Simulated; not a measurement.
# GaN (F-43m): Cl_N, q = +1

One charge state (+1) of a substitutional impurity in GaN (F-43m), run in a cell of 54 host atoms with 1 N taken out and 1 Cl put in.

Main program and level: unnamed code; plane-wave PAW DFT, r2SCAN and PBEsol; relaxation and single points of a defect supercell at fixed charge in a uniform background.

## 1. The starting structure

The cell holds 54 atoms: 27 Ga, 26 N and 1 Cl. Its edges and angles: a = 9.542 Å, b = 9.542 Å, c = 9.542 Å, α = 60.0°, β = 60.0°, γ = 60.0°. It derives from GaN (space group F-43m). Nearest the centre at fractional (0.417, 0.417, 0.417): Cl28 at 0.00 Å, Ga45 at 1.95 Å, Ga33 at 1.95 Å, Ga29 at 1.95 Å, Ga27 at 1.95 Å, N46 at 3.18 Å, N34 at 3.18 Å, N44 at 3.18 Å. The cell carries charge +1.

Structure file:

```xyz
54
Lattice="0.0000 6.7473 6.7473 6.7473 0.0000 6.7473 6.7473 6.7473 0.0000" Properties=species:S:1:pos:R:3 pbc="T T T"
Ga    0.0000    0.0000    0.0000
N     1.1245    1.1245    1.1245
Ga    2.2491    2.2491    0.0000
N     3.3736    3.3736    1.1245
Ga    4.4982    4.4982    0.0000
N     5.6227    5.6227    1.1245
Ga    2.2491    0.0000    2.2491
N     3.3736    1.1245    3.3736
Ga    4.4982    2.2491    2.2491
N     5.6227    3.3736    3.3736
Ga    6.7473    4.4982    2.2491
N     7.8718    5.6227    3.3736
Ga    4.4982    0.0000    4.4982
N     5.6227    1.1245    5.6227
Ga    6.7473    2.2491    4.4982
N     7.8718    3.3736    5.6227
Ga    8.9964    4.4982    4.4982
N    10.1209    5.6227    5.6227
Ga    0.0000    2.2491    2.2491
N     1.1245    3.3736    3.3736
Ga    2.2491    4.4982    2.2491
N     3.3736    5.6227    3.3736
Ga    4.4982    6.7473    2.2491
N     5.6227    7.8718    3.3736
Ga    2.2491    2.2491    4.4982
N     3.3736    3.3736    5.6227
Ga    4.4982    4.4982    4.4982
Cl    5.6227    5.6227    5.6227
Ga    6.7473    6.7473    4.4982
N     7.8718    7.8718    5.6227
Ga    4.4982    2.2491    6.7473
N     5.6227    3.3736    7.8718
Ga    6.7473    4.4982    6.7473
N     7.8718    5.6227    7.8718
Ga    8.9964    6.7473    6.7473
N    10.1209    7.8718    7.8718
Ga    0.0000    4.4982    4.4982
N     1.1245    5.6227    5.6227
Ga    2.2491    6.7473    4.4982
N     3.3736    7.8718    5.6227
Ga    4.4982    8.9964    4.4982
N     5.6227   10.1209    5.6227
Ga    2.2491    4.4982    6.7473
N     3.3736    5.6227    7.8718
Ga    4.4982    6.7473    6.7473
N     5.6227    7.8718    7.8718
Ga    6.7473    8.9964    6.7473
N     7.8718   10.1209    7.8718
Ga    4.4982    4.4982    8.9964
N     5.6227    5.6227   10.1209
Ga    6.7473    6.7473    8.9964
N     7.8718    7.8718   10.1209
Ga    8.9964    8.9964    8.9964
N    10.1209   10.1209   10.1209
```

The host's dielectric constants go in as inputs: 6.00 for the electrons alone, 10.56 with the ions, computed on the host (DFPT, PBEsol, on the r2SCAN cell), and a cell off the functional's own equilibrium shifts the ionic part.

The cell's shortest repeat is 9.5 Å.

Spin is on, and the cell's moment is fixed at 1 μB.

## 2. Geometry, r2SCAN

Each atom starts 0.05 Å or so off its site in a random direction: a symmetric start keeps its symmetry, and would miss off-centre moves and Jahn–Teller distortions. Forces are taken on a 2×2×2 shifted mesh. The cell holds 1 electron fewer than the neutral one, with a uniform background that keeps it neutral on the whole. The electron count is odd, so at least one spin is unpaired; this run locks the moment at 1 μB.

Contents of qp1_M1.relax/input.yaml:

```yaml
crystal:
  lattice:
    - [0.0, 6.74729083, 6.74729083]
    - [6.74729083, 0.0, 6.74729083]
    - [6.74729083, 6.74729083, 0.0]
  atoms:
    - { symbol: Ga, position: [0.0, 0.0, 0.0] }
    - { symbol: "N", position: [0.08333333, 0.08333333, 0.08333333] }
    - { symbol: Ga, position: [0.0, 0.0, 0.33333333] }
    - { symbol: "N", position: [0.08333333, 0.08333333, 0.41666667] }
    - { symbol: Ga, position: [0.0, 0.0, 0.66666667] }
    - { symbol: "N", position: [0.08333333, 0.08333333, 0.75] }
    - { symbol: Ga, position: [0.0, 0.33333333, 0.0] }
    - { symbol: "N", position: [0.08333333, 0.41666667, 0.08333333] }
    - { symbol: Ga, position: [0.0, 0.33333333, 0.33333333] }
    - { symbol: "N", position: [0.08333333, 0.41666667, 0.41666667] }
    - { symbol: Ga, position: [0.0, 0.33333333, 0.66666667] }
    - { symbol: "N", position: [0.08333333, 0.41666667, 0.75] }
    - { symbol: Ga, position: [0.0, 0.66666667, 0.0] }
    - { symbol: "N", position: [0.08333333, 0.75, 0.08333333] }
    - { symbol: Ga, position: [0.0, 0.66666667, 0.33333333] }
    - { symbol: "N", position: [0.08333333, 0.75, 0.41666667] }
    - { symbol: Ga, position: [0.0, 0.66666667, 0.66666667] }
    - { symbol: "N", position: [0.08333333, 0.75, 0.75] }
    - { symbol: Ga, position: [0.33333333, 0.0, 0.0] }
    - { symbol: "N", position: [0.41666667, 0.08333333, 0.08333333] }
    - { symbol: Ga, position: [0.33333333, 0.0, 0.33333333] }
    - { symbol: "N", position: [0.41666667, 0.08333333, 0.41666667] }
    - { symbol: Ga, position: [0.33333333, 0.0, 0.66666667] }
    - { symbol: "N", position: [0.41666667, 0.08333333, 0.75] }
    - { symbol: Ga, position: [0.33333333, 0.33333333, 0.0] }
    - { symbol: "N", position: [0.41666667, 0.41666667, 0.08333333] }
    - { symbol: Ga, position: [0.33333333, 0.33333333, 0.33333333] }
    - { symbol: Cl, position: [0.41666667, 0.41666667, 0.41666667] }
    - { symbol: Ga, position: [0.33333333, 0.33333333, 0.66666667] }
    - { symbol: "N", position: [0.41666667, 0.41666667, 0.75] }
    - { symbol: Ga, position: [0.33333333, 0.66666667, 0.0] }
    - { symbol: "N", position: [0.41666667, 0.75, 0.08333333] }
    - { symbol: Ga, position: [0.33333333, 0.66666667, 0.33333333] }
    - { symbol: "N", position: [0.41666667, 0.75, 0.41666667] }
    - { symbol: Ga, position: [0.33333333, 0.66666667, 0.66666667] }
    - { symbol: "N", position: [0.41666667, 0.75, 0.75] }
    - { symbol: Ga, position: [0.66666667, 0.0, 0.0] }
    - { symbol: "N", position: [0.75, 0.08333333, 0.08333333] }
    - { symbol: Ga, position: [0.66666667, 0.0, 0.33333333] }
    - { symbol: "N", position: [0.75, 0.08333333, 0.41666667] }
    - { symbol: Ga, position: [0.66666667, 0.0, 0.66666667] }
    - { symbol: "N", position: [0.75, 0.08333333, 0.75] }
    - { symbol: Ga, position: [0.66666667, 0.33333333, 0.0] }
    - { symbol: "N", position: [0.75, 0.41666667, 0.08333333] }
    - { symbol: Ga, position: [0.66666667, 0.33333333, 0.33333333] }
    - { symbol: "N", position: [0.75, 0.41666667, 0.41666667] }
    - { symbol: Ga, position: [0.66666667, 0.33333333, 0.66666667] }
    - { symbol: "N", position: [0.75, 0.41666667, 0.75] }
    - { symbol: Ga, position: [0.66666667, 0.66666667, 0.0] }
    - { symbol: "N", position: [0.75, 0.75, 0.08333333] }
    - { symbol: Ga, position: [0.66666667, 0.66666667, 0.33333333] }
    - { symbol: "N", position: [0.75, 0.75, 0.41666667] }
    - { symbol: Ga, position: [0.66666667, 0.66666667, 0.66666667] }
    - { symbol: "N", position: [0.75, 0.75, 0.75] }
  host:
    repeats: [3, 3, 3]
    atoms:
      - { symbol: Ga, position: [0.0, 0.0, 0.0] }
      - { symbol: "N", position: [0.25, 0.25, 0.25] }
total_charge: 1
basis:
  ecutwfc: 500
  xc_grid: 2
hamiltonian:
  xc: r2scan
  pseudopotentials: { kind: paw, paw: { folder: soft_1 } }
kpoints:
  mp_grid: { grid: [2, 2, 2], shift: [0.5, 0.5, 0.5] }
magnetization:
  spin_polarized: true
  initial_magnetization: 1
  spin_locking: { lock_magnetization: hard }
scf:
  occupations: { method: fixed }
  max_iter: 100
output:
  forces: true
  charged_corrections:
    epsilon: 6.0
    static_epsilon: 10.56
    defect_position: [0.416667, 0.416667, 0.416667]
relax:
  f_tol: 0.02
  max_steps: 80
  random_displacement: { amplitude: 0.05, seed: 5433 }
checkpoint:
  write: "../qp1_M1.relax.run"
  compress: false
  write_wavefunctions: true
  write_every: 100000
```

The run is started by

```
> dft run input.yaml --threads 4 --pin off --max-ram 15073MiB --backend cpu --events-out ev --progress --plain --runs-dir out
```

Numbers of over 12 decimals in the logs are rounded to 6 here.

The log of the run:

```text
[... repeated set-up lines and file paths are left out, and long positions are rounded to six places ...]
Warning: This run holds its total moment fixed (magnetization.spin_locking.lock_magnetization: hard) and mixes its density by anderson or broyden (scf.mixing.algorithm, typed or taken by auto). [...]
Engine: dft, x86_64-unknown-linux-gnu
Pseudopotentials: kind: paw
Pseudopotential: Ga, paw, valence charge 13, recommended cutoff 500 eV (meta_gga), soft_1/Ga.paw
Pseudopotential: N, paw, valence charge 5, recommended cutoff 500 eV (meta_gga), soft_1/N.paw
Pseudopotential: Cl, paw, valence charge 7, recommended cutoff 500 eV (meta_gga), soft_1/Cl.paw
Functional definition: r2SCAN
  parameter k0 = 0.174
  parameter k1 = 0.065
  parameter a1 = 4.9479
  exchange = r2scan_x(k0 = k0, k1 = k1, a1 = a1)
  correlation = r2scan_c
Crystal: 54 atoms, lattice volume = 614.353 Å³
Basis set: ecut = 500 eV, 15593 PW (Γ), exchange–correlation on 144×144×144 points (8 copies of the dense FFT grid, shifted against one another)
Bands: 298, of which v1, the nominal top of the filled ones, is band 244 counted from 1 (243 counted from 0)
Symmetry: 1 space group operations
k-points: 4 of 8 (time reversal used)
Non-local potential: Ga, projectors of the file, l = 0: 2, l = 1: 2, l = 2: 3, l = 3: 1
Non-local potential: N, projectors of the file, l = 0: 2, l = 1: 2, l = 2: 1
Non-local potential: Cl, projectors of the file, l = 0: 2, l = 1: 2, l = 2: 1
PAW form: soft (Blöchl's): semilocal exchange-correlation on the pseudo side does not see the compensation charge
PAW frozen core: Ga, regenerated for the run's functional (the file was generated under x = pbe(κ = 0.804, μ = 0.219515), c = pbe(β = 0.066725))
PAW frozen core: N, regenerated for the run's functional (the file was generated under x = pbe(κ = 0.804, μ = 0.219515), c = pbe(β = 0.066725))
PAW frozen core: Cl, regenerated for the run's functional (the file was generated under x = pbe(κ = 0.804, μ = 0.219515), c = pbe(β = 0.066725))
PAW one-centre angular grid: Ga, 590 points (default); XC on 160 Gauss nodes
PAW one-centre angular grid: N, 302 points (default); XC on 160 Gauss nodes
PAW one-centre angular grid: Cl, 302 points (default); XC on 160 Gauss nodes
Initial density: superposition of atomic densities (chi_scale 0.1, normalization cell, long waves kept (reshape's long-wave potential 0.09 eV rms))
Starting moments: Σ|m| = 1 μB on 54 of 54 sites
Initial wavefunctions: pseudopotential atomic-orbital guess
Functional: x = r2scan, c = r2scan; τ floored in thin density (d = 2e-4 eV/Å³)
SCF iter   1: F=—  HF=-113482.005128 eV  |F-HF|=—  |Δ(HF+E_count)|=         —  Δρ=6.36e-2 (↑6.12e-2 ↓6.36e-2)  dr2=9.04e1  dr2_τ=2.00e0  dr2_m=2.61e-2  M=1.000 μB ∫|m|=1.039 μB  β_m=1.20  ethr=3.10e-3  ⟨swp⟩=4.2  Hψ=6354  notcnv=0  defer=401
preconditioner: auto → Resta (q_TF=auto, 2.625 Å⁻¹)  ε∞=4.3  [insulator: Δε(μ)=0.590 eV  Ē_g=18.119 eV  n_scr=168 (ndim 8)  ℏωp=33.1 eV  f_vac=0.000  ε∞_Penn≈4.3]
spin=Collinear: Resta preconditioning applied to the charge; magnetization (m = ρ↑ − ρ↓) channel mixes plain (no charge-response kernel on spin).
SCF iter   2: F=—  HF=-113465.976663 eV  |F-HF|=—  |Δ(HF+E_count)|=    1.60e1  Δρ=3.93e-2 (↑3.93e-2 ↓3.87e-2)  dr2=3.31e1  dr2_τ=1.14e-1  dr2_m=1.04e-3  M=1.000 μB ∫|m|=1.076 μB  β_m=1.20  ethr=3.10e-3  ⟨swp⟩=3.0  Hψ=4837  notcnv=0  defer=403  κ⁻¹=1.0e0(r=1)
SCF iter   3: F=—  HF=-113461.394958 eV  |F-HF|=—  |Δ(HF+E_count)|=    4.58e0  Δρ=1.73e-2 (↑1.73e-2 ↓1.71e-2)  dr2=4.10e0  dr2_τ=2.90e-2  dr2_m=8.12e-3  M=1.000 μB ∫|m|=1.066 μB  β_m=1.20  ethr=3.10e-3  ⟨swp⟩=4.0  Hψ=5018  notcnv=0  defer=417  κ⁻¹=7.0e-2(r=2)
SCF iter   4: F=—  HF=-113461.167920 eV  |F-HF|=—  |Δ(HF+E_count)|=   2.27e-1  Δρ=1.04e-2 (↑1.04e-2 ↓1.03e-2)  dr2=1.52e0  dr2_τ=1.27e-2  dr2_m=4.78e-4  M=1.000 μB ∫|m|=1.041 μB  β_m=1.20  ethr=8.42e-4  ⟨swp⟩=3.2  Hψ=3243  notcnv=0  defer=418  κ⁻¹=9.3e-3(r=3)
SCF iter   5: F=—  HF=-113461.013956 eV  |F-HF|=—  |Δ(HF+E_count)|=   1.54e-1  Δρ=2.29e-3 (↑2.14e-3 ↓2.29e-3)  dr2=1.22e-1  dr2_τ=9.88e-4  dr2_m=1.15e-3  M=1.000 μB ∫|m|=1.044 μB  β_m=1.20  ethr=3.12e-4  ⟨swp⟩=3.2  Hψ=4361  notcnv=0  defer=420  κ⁻¹=8.2e-4(r=4)
SCF iter   6: F=—  HF=-113461.050725 eV  |F-HF|=—  |Δ(HF+E_count)|=   3.68e-2  Δρ=1.80e-3 (↑1.80e-3 ↓1.78e-3)  dr2=4.14e-2  dr2_τ=2.42e-4  dr2_m=2.51e-4  M=1.000 μB ∫|m|=1.036 μB  β_m=1.20  ethr=2.51e-5  ⟨swp⟩=3.2  Hψ=3966  notcnv=0  defer=420  κ⁻¹=2.5e-4(r=5)
SCF iter   7: F=—  HF=-113461.072504 eV  |F-HF|=—  |Δ(HF+E_count)|=   2.18e-2  Δρ=8.21e-4 (↑8.21e-4 ↓7.85e-4)  dr2=7.37e-3  dr2_τ=4.71e-5  dr2_m=1.35e-4  M=1.000 μB ∫|m|=1.036 μB  β_m=1.20  ethr=8.51e-6  ⟨swp⟩=4.0  Hψ=3985  notcnv=0  defer=420  κ⁻¹=9.3e-5(r=6)
SCF iter   8: F=—  HF=-113461.074995 eV  |F-HF|=—  |Δ(HF+E_count)|=   2.49e-3  Δρ=2.99e-4 (↑2.72e-4 ↓2.99e-4)  dr2=1.84e-3  dr2_τ=1.19e-5  dr2_m=1.87e-5  M=1.000 μB ∫|m|=1.035 μB  β_m=1.20  ethr=1.51e-6  ⟨swp⟩=2.5  Hψ=4352  notcnv=0  defer=420  κ⁻¹=1.9e-5(r=7)
SCF iter   9: F=—  HF=-113461.075058 eV  |F-HF|=—  |Δ(HF+E_count)|=   6.34e-5  Δρ=1.17e-4 (↑1.04e-4 ↓1.17e-4)  dr2=1.71e-4  dr2_τ=2.52e-6  dr2_m=1.41e-5  M=1.000 μB ∫|m|=1.035 μB  β_m=1.20  ethr=3.77e-7  ⟨swp⟩=3.0  Hψ=3963  notcnv=0  defer=420  κ⁻¹=5.3e-6(r=8)
[...]
relax step   4: F+E_penalty+E_count = -113468.31305878 eV  Δ(F+E_penalty+E_count) = -2.402e-2 eV  max|allowed force component| = 7.260e-2 eV/Å  Δτ_max = 0.0340 Å  (8 SCF iters, dr2 threshold 2.87e-6 eV, accepted)
[...]
relax step   5: F+E_penalty+E_count = -113468.31486593 eV  Δ(F+E_penalty+E_count) = -1.807e-3 eV  max|allowed force component| = 9.358e-3 eV/Å  Δτ_max = 0.0088 Å  (9 SCF iters, accepted)
NSCF: frozen V_eff on 4 k-points
the band table was solved once a step of the walk had ended and its energy, with any forces and stress, was formed, with the checks that follow a solve (9490 applications of the Hamiltonian). They found nothing against the state; [...]
iter 1 solved again at ethr=3.99e-12 eV; its pass at ethr=3.10e-3 eV (dr2=1.94e-8 eV) is discarded
SCF iter   1: F=—  HF=-113468.314866 eV  |F-HF|=—  |Δ(HF+E_count)|=         —  Δρ=9.15e-7 (↑8.77e-7 ↓9.15e-7)  dr2=1.94e-8  dr2_τ=1.03e-10  dr2_m=6.31e-11  M=1.000 μB ∫|m|=1.055 μB  β_m=1.20  ethr=3.99e-12  ⟨swp⟩=2.0  Hψ=8528  notcnv=0
SCF iter   2: F=-113468.314866 eV  HF=-113468.314866 eV  |F-HF|=2.46e-8  |Δ(HF+E_count)|=   2.65e-8  Δρ=7.10e-7 (↑7.10e-7 ↓7.03e-7)  dr2=1.24e-8  dr2_τ=5.22e-11  dr2_m=4.10e-12  M=1.000 μB ∫|m|=1.055 μB  ethr=3.99e-12  ⟨swp⟩=2.5  Hψ=4368  notcnv=0
SCF 6 converged in 2 iterations: F = -113468.314866 eV  dr2 = 1.24e-8
NSCF: frozen V_eff on 4 k-points
the band table was solved once a step of the walk had ended and its energy, with any forces and stress, was formed, with the checks that follow a solve (7196 applications of the Hamiltonian). They found nothing against the state; [...]
SCF converged after 2 iterations
Stability not checked: this state was not tested for a lower state beside it, because the mixer in use, unlike msr1, does not test its closes by its own steps (another_mixer; see scf.mixing.algorithm and scf.lower_state_search)
Magnetization: 1.0000 μB (244.0000 up, 243.0000 down)
Absolute magnetization: 1.0433 μB (∫|ρ↑−ρ↓|, with the PAW one-centre terms)
Spin contamination: 0.0010 ħ² per cell (⟨S²⟩ above its minimum at these occupations)
Per-site moments (μB) at R_I (Å): [(0.00175202, 0.802549), (0.021288, 0.803035), (0.00330696, 0.801505), [... 51 left out ...]
Free energy (F): -113468.314866 eV
Harris-Foulkes:  -113468.314866 eV  (|F-HF|=2.46e-8)
Internal energy: -113468.314866 eV  (E = F + TS)
E sigma→0 (E₀):  -113468.314866 eV
Fermi energy:    12.805272 (↑ 13.174510, ↓ 9.545835) eV
--- Per-component energies (eV) ---
  E_band       = -333.302673
  E_kinetic    = 6524.757709
  E_local      = -38374.421672  (includes V_loc(G=0)·N_el)
  E_nonlocal   = -1438.453042
  E_hartree    = 24372.446710
  E_xc         = -3171.898962
  E_vxc        = -3823.403883  (∫ρ·V_xc dr)
  E_paw        = -58347.909962  (= ΣΔE_a)
  E_vpaw       = -12174.167777  (= ΣTr[D̂ρ^β])
  E_aug_tail   = 0.000569  (compensation charges beyond the density's cutoff)
  E_vtau       = 207.488557  (kinetic-family band-sum trace: ∫τ·v_τ [+ j·A + Jᵃ·Aᵃ] dr)
  E_ewald      = -43014.298359
  E_core_change = -18.537856  (= ΣΔE_core)
  E_smearing   = -0.000000  (= −TS)
  E_closure    = -0.000000  (closes the sum)
  E_deformation_potential = 18.266134  (in the stress; not in F)
  Σ components = -113468.314866   (vs F -113468.314866, Δ=0.00e0)
--- Forces (eV/Å), atoms counted from 1 ---
  atom   1  Ga     0.00133079    -0.00004746    -0.00027102
  atom   2  N      0.00122157     0.00473605     0.00189922
  [... 24 atoms left out ...]
  atom  27  Ga    -0.00661940    -0.00689421    -0.00607741
  atom  28  Cl     0.00248011     0.00190080     0.00419519
  atom  29  Ga     0.00041668    -0.00190457     0.00060830
  atom  30  N     -0.00543338    -0.00280432     0.00165627
  [... 2 atoms left out ...]
  atom  33  Ga    -0.00812370     0.00456935     0.00205106
  atom  34  N     -0.00226847    -0.00477679    -0.00334377
  [... 5 atoms left out ...]
  atom  40  N      0.00032522    -0.00379456    -0.00107517
  [... 3 atoms left out ...]
  atom  44  N      0.00348875    -0.00111543    -0.00222231
  atom  45  Ga     0.00309159     0.00316286    -0.00213374
  atom  46  N      0.00238076    -0.00366303    -0.00255090
  [... 8 atoms left out ...]
  max |Σ_I F_I| component: 4.23e-3 eV/Å
--- Charged-cell corrections in eV (Makov–Payne, q = +1.000 e, ε = 10.560) ---
  F (periodic)     = -113468.314866  (uncorrected; the corrections below are reported, never added to it)
  E_corr1          = +0.231646  (monopole, q²α_M/2εL)
  F Makov-Payne    = -113468.083220  (F + E_corr1; no measured alignment; for a localised charge, not one spread in a band: unchecked)
  no potential alignment in this run, which stands beside a crystal: run the host's input off dft write-host-input, and read the two finished runs by dft place-levels (neither reads a slab, a wire or a sheet, whose cell leaves a vacuum)
--- Band table (eV; the first three rows and the last of 8) ---
  k-point 0 ↑: bands = ["-8.6561", "-7.1347", "-6.7497", "-6.6273", [... 290 left out ...] "19.0985", "19.2311", "20.0465", "20.1731"]
  k-point 1 ↑: bands = ["-8.6521", "-6.9877", "-6.8511", "-6.7261", [... 290 left out ...] "18.7337", "19.1174", "19.4841", "19.7157"]
  [... further k-points left out ...]
--- Relaxed structure (5 steps of the walk, 5 accepted, 0 SCFs on fresh bases) ---
  F+E_penalty+E_count = -113468.31486593 eV   max|allowed force component| = 9.358e-3 eV/Å
  atoms:
    - { symbol: Ga, position: [1.3234462382585429e-5, 0.000190, -0.001519] }
    - { symbol: N, position: [0.083281, 0.083508, 0.081764] }
    [... 24 atoms left out ...]
    - { symbol: Ga, position: [0.316401, 0.316557, 0.314906] }
    - { symbol: Cl, position: [0.416919, 0.417225, 0.415465] }
    - { symbol: Ga, position: [0.316546, 0.316686, 0.716993] }
    - { symbol: N, position: [0.418365, 0.418574, 0.750041] }
    [... 2 atoms left out ...]
    - { symbol: Ga, position: [0.316372, 0.718890, 0.314994] }
    - { symbol: N, position: [0.418397, 0.751682, 0.416906] }
    [... 5 atoms left out ...]
    - { symbol: N, position: [0.751401, 0.080054, 0.416926] }
    [... 3 atoms left out ...]
    - { symbol: N, position: [0.751445, 0.418654, 0.078278] }
    - { symbol: Ga, position: [0.718449, 0.316748, 0.314954] }
    - { symbol: N, position: [0.751516, 0.418555, 0.416846] }
    [... 8 atoms left out ...]
```

Elapsed: 15 min, on 4 threads of Intel Xeon Platinum 8259CL at 2.50GHz (Skylake/Cascade Lake), shared host; peak memory 6.2 GiB.

Relaxation path:

| step | energy less that of the first step (eV) | largest force component (eV/Å) |
| --- | --- | --- |
| 1 | 0.0000 | 6.3811 |
| 2 | -5.3301 | 2.7137 |
| 3 | -7.2137 | 0.2144 |
| 4 | -7.2377 | 0.0726 |
| 5 | -7.2396 | 0.0094 |

The atoms that moved most (Å, from the sites as typed, ahead of the random displacement, the mean shift of all atoms taken out):

| atom | dx | dy | dz | length |
| --- | --- | --- | --- | --- |
| Ga27 | -0.234 | -0.233 | -0.234 | 0.405 |
| Ga33 | 0.232 | -0.233 | 0.232 | 0.402 |
| Ga29 | 0.231 | 0.231 | -0.232 | 0.401 |
| Ga45 | -0.232 | 0.231 | 0.231 | 0.401 |
| N22 | -0.016 | 0.022 | -0.016 | 0.031 |
| N10 | 0.022 | -0.016 | -0.016 | 0.031 |
| N16 | 0.017 | -0.017 | -0.020 | 0.031 |
| N26 | -0.016 | -0.015 | 0.022 | 0.031 |

The largest force component ends at 0.0094 eV/Å, within the tolerance of 0.02 eV/Å. The energy fell by 7.24 eV, counted from the randomly displaced start.

Neighbours of Cl28 at the end:

| atom | distance (Å) |
| --- | --- |
| Ga29 | 2.349 |
| Ga45 | 2.349 |
| Ga33 | 2.350 |
| Ga27 | 2.351 |
| N10 | 3.201 |
| N26 | 3.201 |
| N22 | 3.202 |
| N32 | 3.204 |
| N12 | 3.204 |
| N16 | 3.204 |
| N24 | 3.204 |
| N40 | 3.205 |
| N44 | 3.205 |
| N34 | 3.205 |
| N46 | 3.206 |
| N30 | 3.206 |

(Continued in part 2 of 3.)

[Logs are printed without paths, hosts, clocks, repeated set-up lines and the standing remarks that a program may print on its own settings, such as how far it seeks lower states.]

[Hosts, paths, dates, database ids (printed as entryN), source tags and the programs' standing remarks are cut or masked in the printed files.]

[A defect's name tells the site on which it was built; relaxed atoms can leave that site.]

[For some hosts the program warned that the k-mesh of the response run may be too coarse for force constants and the static dielectric constant; such warnings are not shown here.]
